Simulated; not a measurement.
# NaI (Fm-3m): Sr_Na, q = 0, part 2 of 2

Aim: the structure, spin and electronic states of Sr_Na in NaI (Fm-3m) with charge 0. The model is a cell of 54 host atoms with 1 Na taken out and 1 Sr put in.

Plane-wave PAW DFT, PBEsol; relaxation and single points of a defect supercell.

So far: The starting structure; Relaxing the atoms, PBEsol.

**3. Single point on the relaxed structure**

Level of this step: plane-wave PAW DFT, PBEsol; single point of a neutral defect supercell on the structure relaxed with PBEsol; PAW set soft_1.

Defect states can disperse in a cell of this size, so the energy is taken again at a 2×2×2 shifted mesh, on the relaxed structure. This run also reports how far each state near the gap is spread, and the spin density at the nuclei.

The sampling is now a 2×2×2 shifted mesh.

q0_M1.point/input.yaml

```yaml
crystal:
  checkpoint: "../q0_M1.relax.run"
  host: checkpoint
basis:
  ecutwfc: 420
  xc_grid: 2
hamiltonian:
  xc: pbesol
  pseudopotentials: { kind: paw, paw: { folder: soft_1 }, xc_functional: pbe }
kpoints:
  mp_grid: { grid: [2, 2, 2], shift: [0.5, 0.5, 0.5] }
magnetization:
  spin_polarized: true
  initial_magnetization: 1
  spin_locking: { lock_magnetization: hard }
scf:
  occupations: { method: fermi_dirac, width: 0.01 }
  max_iter: 60
output:
  forces: true
  eigenvalues: true
  charged_corrections:
    epsilon: 3.48
    static_epsilon: 7.34
    defect_position: [0.666667, 0.666667, 0.333333]
  eigenstates: { localisation: true }
  populations: true
  efg: {}
  band_densities: [{ bands: [v1, v1] }, { bands: [c1, c1] }]
  write_density: true
  write_potential: true
  volumetric_format: npy
checkpoint:
  read: "../q0_M1.relax.run"
  write: "../q0_M1.point.run"
  compress: false
  write_wavefunctions: false
  write_every: 100000
```

Run with:

```sh
> dft run input.yaml --threads 4 --pin off --max-ram 15073MiB --backend cpu --events-out ev --progress --plain --runs-dir out
```

Numbers of over 12 decimals in the logs are rounded to 6 here.

Output:

```text
[...]
crystal.checkpoint: the structure is that of <dir>, a `relax` run, at its step 4: its result, under pbesol at a charge of 0 e; 54 atoms read, 0 with a starting moment; crystal.structure_sha256 for this input is
Sr, I: output.efg is read without spin–orbit coupling, which moves field gradients at and beside such atoms by some per cent and up to a factor of two; PAW files take it under magnetization.noncollinear and magnetization.spin_orbit
[...]
Crystal: 54 atoms, lattice volume = 1771.634 Å³
Basis set: ecut = 420 eV, 34621 PW (Γ), exchange–correlation on 192×192×192 points (8 copies of the dense FFT grid, shifted against one another)
Bands: 423, of which v1, the nominal top of the filled ones, is band 352 counted from 1 (351 counted from 0)
Symmetry: 1 space group operations
[...]
k-points: 4 of 8 (time reversal used)
[...]
Starting moments: Σ|m| = 1 μB on 54 of 54 sites; this step starts from the density that it was given
[...]
SCF iter   8: F=-242606.525435 eV  HF=-242606.525435 eV  |F-HF|=8.73e-11  |Δ(HF+E_count)|=   2.27e-9  Δρ=5.44e-8 (↑5.23e-8 ↓5.44e-8)  dr2=4.14e-10  dr2_m=2.46e-12  M=1.000 μB ∫|m|=1.023 μB  ethr=1.00e-12  ⟨swp⟩=5.4  Hψ=17370  notcnv=0
SCF 1 converged in 8 iterations: F = -242606.525435 eV  dr2 = 4.14e-10
[...]
SCF converged after 8 iterations
Stability checked in part: among states of this total moment the steps that led to this state did not find it unstable. No probe was made; neither looks for a lower state of another moment (fixed_total_moment; see scf.lower_state_search)
an eigenvalue changed by more than its tolerance at an iteration that met the thresholds in force, so the SCF went on 1 time: the last check was not made
the last check of whether an eigenvalue changes by more than its tolerance under the output density was not made (no_room)
Magnetization: 1.0000 μB (352.0000 up, 351.0000 down)
Absolute magnetization: 1.0118 μB (∫|ρ↑−ρ↓|, with the PAW one-centre terms)
[...]
Per-site moments (μB) at R_I (Å): [(0.00798334, 1.294636), (0.00479537, 1.303125), (0.00805789, 1.321135), [... 51 left out ...]
Free energy (F): -242606.525435 eV
[...]
Internal energy: -242606.525411 eV  (E = F + TS)
E sigma→0 (E₀):  -242606.525423 eV
Entropy (-TS):   -0.000024 eV (-0.000 meV/atom)
Fermi energy:    7.527399 (↑ 7.870151, ↓ 5.327292) eV
[...]
--- Forces (eV/Å), atoms counted from 1 ---
  atom   1  Na     0.00372358     0.00398872    -0.01919667
  atom   2  I      0.00012982    -0.00072699     0.00651933
  [... 25 atoms left out ...]
  atom  28  I     -0.00549198    -0.00817787    -0.02318218
  [... 3 atoms left out ...]
  atom  32  I     -0.00431719    -0.02295301    -0.00652999
  atom  33  Na    -0.00066002     0.00367712    -0.00062615
  atom  34  I      0.02300696     0.00572702     0.00590717
  [... 9 atoms left out ...]
  atom  44  I     -0.02001991    -0.00653967    -0.00690409
  atom  45  Na    -0.00028297    -0.00195878     0.00519793
  atom  46  I      0.00905703     0.02459889     0.00618284
  [... 2 atoms left out ...]
  atom  49  Na     0.00098925    -0.00055713    -0.00083817
  atom  50  I      0.00884689     0.00671949     0.02280162
  atom  51  Sr    -0.00024140     0.00157269    -0.00043134
  [... 3 atoms left out ...]
  max |Σ_I F_I| component: 3.12e-7 eV/Å
--- PAW observables at the nuclei: V_zz in 10²¹ V/m², potentials from the cell's mean, atoms counted from 1 ---
  [... 54 lines on atoms farther from the defect left out ...]
  atom  28  I  V_zz =    +3.461161   η = 0.0682   by run symmetry: allowed
            electrostatic potential = -8885.695564 V   contact ρ = 1713241.897075 e/Å³   contact ρ_s (e/Å³): all electrons +3.343502, valence +3.335406
  [... 6 lines on atoms farther from the defect left out ...]
  atom  32  I  V_zz =    +3.438412   η = 0.0730   by run symmetry: allowed
[...]
atom  33  Na V_zz =    -0.105750   η = 0.4167   by run symmetry: allowed
[...]
atom  34  I  V_zz =    +3.436289   η = 0.0414   by run symmetry: allowed
[...]
atom  44  I  V_zz =    +3.446528   η = 0.0353   by run symmetry: allowed
[...]
atom  45  Na V_zz =    -0.101376   η = 0.4487   by run symmetry: allowed
[...]
atom  46  I  V_zz =    +3.444466   η = 0.0961   by run symmetry: allowed
[...]
atom  49  Na V_zz =    -0.098295   η = 0.4624   by run symmetry: allowed
[...]
atom  50  I  V_zz =    +3.426418   η = 0.0579   by run symmetry: allowed
[...]
atom  51  Sr V_zz =    +0.082446   η = 0.4194   by run symmetry: allowed
[...]
--- Band table (eV; the first three rows and the last of 8) ---
[...]
[... further k-points left out ...]
--- Löwdin populations: 54 sites ---
  site symbol       q [e]    m [muB]
     0     Na      8.4074     0.0236
     1      I     17.5692     0.0082
  [... 25 atoms left out ...]
    27      I     17.5783     0.0081
  [... 3 atoms left out ...]
    31      I     17.5781     0.0081
    32     Na      8.4169     0.0295
    33      I     17.5782     0.0081
  [... 9 atoms left out ...]
    43      I     17.5782     0.0081
    44     Na      8.4169     0.0295
    45      I     17.5782     0.0081
  [... 2 atoms left out ...]
    48     Na      8.4169     0.0294
    49      I     17.5782     0.0081
    50     Sr      8.4730     0.0371
  [... 3 atoms left out ...]
  spilling = 0.001971 (of n_electrons = 703.000000)
--- Band densities, each state counted as filled ---
  window                                       electrons  max residual (eV)  cut levels
  bands: [v1, v1]                    1.000000 + 1.000000             3.6e-4           0
  bands: [c1, c1]                    1.000000 + 1.000000             2.2e-4           0
```

Elapsed: 13 min, on 4 threads of Arm Neoverse V1, shared host; peak memory 13 GiB.

Under PBEsol at a 2×2×2 shifted mesh the largest force component on this structure is 0.02 eV/Å.

From eigenstates.tsv, first k-point; energies on the run's zero. The participation number counts the atoms that a state is spread over, of 54; bands count from 0.

| spin | band | energy (eV) | occupation | participation | largest share on | share |
| --- | --- | --- | --- | --- | --- | --- |
| down | 345 | 3.172 | 1.00 | 23.2 | I54 | 0.08 |
| down | 346 | 3.176 | 1.00 | 23.6 | I54 | 0.05 |
| down | 347 | 3.241 | 1.00 | 25.7 | I24 | 0.07 |
| down | 348 | 3.242 | 1.00 | 25.6 | I4 | 0.07 |
| down | 349 | 3.376 | 1.00 | 28.0 | I38 | 0.05 |
| down | 350 | 3.376 | 1.00 | 28.0 | I14 | 0.05 |
| down | 351 | 7.272 | 0.00 | 52.4 | Na35 | 0.02 |
| down | 352 | 8.004 | 0.00 | 6.4 | Sr51 | 0.37 |
| down | 353 | 8.032 | 0.00 | 5.6 | Sr51 | 0.40 |
| down | 354 | 8.033 | 0.00 | 5.5 | Sr51 | 0.40 |
| down | 355 | 8.306 | 0.00 | 44.5 | Na5 | 0.04 |
| up | 346 | 3.170 | 1.00 | 23.7 | I54 | 0.05 |
| up | 347 | 3.236 | 1.00 | 25.6 | I24 | 0.07 |
| up | 348 | 3.236 | 1.00 | 25.6 | I4 | 0.07 |
| up | 349 | 3.371 | 1.00 | 28.0 | I38 | 0.05 |
| up | 350 | 3.371 | 1.00 | 28.0 | I14 | 0.05 |
| up | 351 | 7.224 | 1.00 | 52.4 | Na35 | 0.02 |
| up | 352 | 7.962 | 0.00 | 6.5 | Sr51 | 0.37 |
| up | 353 | 7.981 | 0.00 | 5.6 | Sr51 | 0.40 |
| up | 354 | 7.982 | 0.00 | 5.6 | Sr51 | 0.40 |
| up | 355 | 8.258 | 0.00 | 44.2 | Na5 | 0.04 |
| up | 356 | 8.311 | 0.00 | 38.7 | Na39 | 0.05 |

Löwdin populations of the atoms near the centre, and their excess over far atoms of the same element, which can also hold differences between inequivalent host sites (the log counts sites from 0):

| atom | distance from the centre (Å) | electrons | excess |
| --- | --- | --- | --- |
| Sr51 | 0.01 | 8.473 | - |
| I28 | 3.21 | 17.578 | 0.009 |
| I32 | 3.22 | 17.578 | 0.009 |
| I34 | 3.22 | 17.578 | 0.009 |
| I44 | 3.22 | 17.578 | 0.009 |
| I46 | 3.22 | 17.578 | 0.009 |
| I50 | 3.23 | 17.578 | 0.009 |
| Na33 | 4.59 | 8.417 | 0.009 |

The atoms' spheres hold 0.37 of the 1 μB, none over 0.02 μB.

Isotropic hyperfine couplings from the contact spin densities (Fermi contact term with core polarisation, no dipolar part), the largest:

| atom | isotope | distance from the centre (Å) | contact spin density (e/Å³) | A (MHz) |
| --- | --- | --- | --- | --- |
| I28 | 127I | 3.21 | 3.34 | 446.2 |
| I34 | 127I | 3.22 | 3.34 | 445.9 |
| I32 | 127I | 3.22 | 3.33 | 444.9 |
| I46 | 127I | 3.22 | 3.33 | 444.8 |
| I50 | 127I | 3.23 | 3.33 | 444.5 |
| I44 | 127I | 3.22 | 3.33 | 443.7 |
| I52 | 127I | 5.53 | 2.89 | 385.7 |
| I26 | 127I | 5.51 | 2.88 | 384.2 |
| I30 | 127I | 5.52 | 2.77 | 369.1 |
| I16 | 127I | 5.51 | 2.77 | 369.1 |

Electrostatic potential energy in the ac plane at fractional y = 0.667, through the centre, with atoms of Na and Sr within 0.45 Å of it. With pseudopotentials it is smooth inside the atoms' cores, unlike the true potential.

Ten even steps from '0' (-67 eV) to '9' (9 eV), each cell a mean:
```
11589999999731389999999851058999999984
87899999999998899999999998789999999999
99999999999999999999999999999999999999
99999999999999999999999999999999999999
99999999999999999999999999999999999999
99999999999999999999999999999999999999
79999999997557999999999755899999999876
04899999997201699999999710179999999850
12799999999732589999999973258999999984
88899999999998899999999999889999999999
99999999999999999999999999999999999999
99999999999999999999999999999999999999
99999999999999999999999999999999999999
99999999999999999999998888999999999999
68999999998668999999987423689999999975
03799999997201799999997300048999999961
11699999999621489999999720006899999985
88899999999988899999999986557899999999
99999999999999999999999999989999999999
99999999999999999999999999999999999999
99999999999999999999999999999999999999
99999999999999999999999999999999999999
79999999998668999999999877899999999987
04899999998301699999999710389999999961
```
Columns run along a (13.6 Å; values clipped at the 3rd and 97th percentile), rows up along c (13.6 Å). Atoms in or near the plane, at fractional coordinates: Na at (0.01, 0.99), Na at (0.01, 0.33), Na at (0.00, 0.67), Na at (0.33, 0.00), Na at (0.33, 0.33), Na at (0.33, 0.67), Na at (0.67, 0.99), Sr at (0.67, 0.33), Na at (0.67, 0.67).

Valence density in the ac plane at fractional y = 0.667, through the centre, with atoms of Na and Sr within 0.45 Å of it. It is the smooth field of the valence electrons, not physical close to the nuclei.

Ten steps, logarithmic in the rise over the least value, from '0' (0 e/Å³) to '9' (17 e/Å³), each cell a mean:
```
98510000000478620000000169961000000026
23200000000012210000000002321000000000
00000000000000000000000000000000000000
00000000000000000000000000000000000000
00000000000000000000000000000000000000
00000000000000000000000000000000000000
31000000003563000000000365300000000135
97200000003899400000000389840000000169
87400000000478510000000047851000000026
22100000000002100000000001210000000000
00000000000000000000000000000000000000
00000000000000000000000000000000000000
00000000000000000000000000000000000000
00000000000000000000001221000000000000
42000000002552000000013455310000000135
97300000003898400000002555542000000058
88510000001588610000001355553100000015
12100000000012210000000023443100000000
00000000000000000000000000010000000000
00000000000000000000000000000000000000
00000000000000000000000000000000000000
00000000000000000000000000000000000000
31000000002453000000000243100000000024
97200000002799510000000489730000000158
```
Columns run along a (13.6 Å), rows up along c (13.6 Å). Atoms in or near the plane, at fractional coordinates: Na at (0.01, 0.99), Na at (0.01, 0.33), Na at (0.00, 0.67), Na at (0.33, 0.00), Na at (0.33, 0.33), Na at (0.33, 0.67), Na at (0.67, 0.99), Sr at (0.67, 0.33), Na at (0.67, 0.67).

From the caveats of place-levels on the PBEsol run of this state at a 2×2×2 shifted mesh, each cut to its opening words:

- charge 0 (1 μB): a band-filling correction moves a carrier to the host's band edge, which changes its energy by -0.415 eV
- charge 0 (1 μB): its alignment with the host at atomic sites is doubtful: the cell is too small to show whether the defect's potential has decayed: take a larger one
- charge 0 (1 μB): its moments are held at its close (magnetization.spin_locking), by a field of 0.256 eV a Bohr magneton, and its energy and levels are of the state that this [...]

**4. Outcome**

- charge: 0
- total moment: 1.00 μB, locked in the input
- energy gained in the first finished relaxation of this state as set up: 0.20 eV, from the randomly displaced start
- largest displacement from the ideal sites: 0.09 Å
- neighbours of Sr51: I 3.22, I 3.22, I 3.22, I 3.22, I 3.22, I 3.22 Å
- move of Sr51 off its site: 0.00 Å
- states at the filling edge: highest filled above lowest empty

**Reading.** At charge 0 the cell relaxes by 0.20 eV from its start (a figure that depends in part on that start) in its first finished relaxation; after the last one (PBEsol) atoms stand up to 0.09 Å from the ideal sites. place-levels (PBEsol) holds charge 0 at 1 μB, and puts (+1/0) at 3.62 eV (with band filling) above the valence top, with a gap of 3.59 eV. The energy fell by 0.202 eV from the randomly displaced start; against the sites as typed, Na37 ends farthest off, by 0.09 Å, once the mean shift is taken out. Under PBEsol at a 2×2×2 shifted mesh, the highest filled level lies above the lowest empty one, over k-points or spin channels, under a smearing of 0.01 eV. Under PBEsol at a 2×2×2 shifted mesh, the place-levels run that reads this state adds a band-filling term of -0.41 eV, which it does where it finds carriers beyond a band edge of the host. Under PBEsol the spin or a carrier reads as spread out; as far as it is, those hyperfine couplings shrink as the cell grows and aren't those of a centre alone. Keep in mind: PBEsol makes the gap too small and tends to spread out bound carriers; spin–orbit coupling, which can matter with heavy atoms, is left out.

[Logs are printed without paths, hosts, clocks, repeated set-up lines and the standing remarks that a program may print on its own settings, such as how far it seeks lower states.]

[Hosts, paths, dates, database ids (printed as entryN), source tags and the programs' standing remarks are cut or masked in the printed files.]

[A defect's name tells the site on which it was built; relaxed atoms can leave that site.]

[For some hosts the program warned that the k-mesh of the response run may be too coarse for force constants and the static dielectric constant; such warnings are not shown here.]
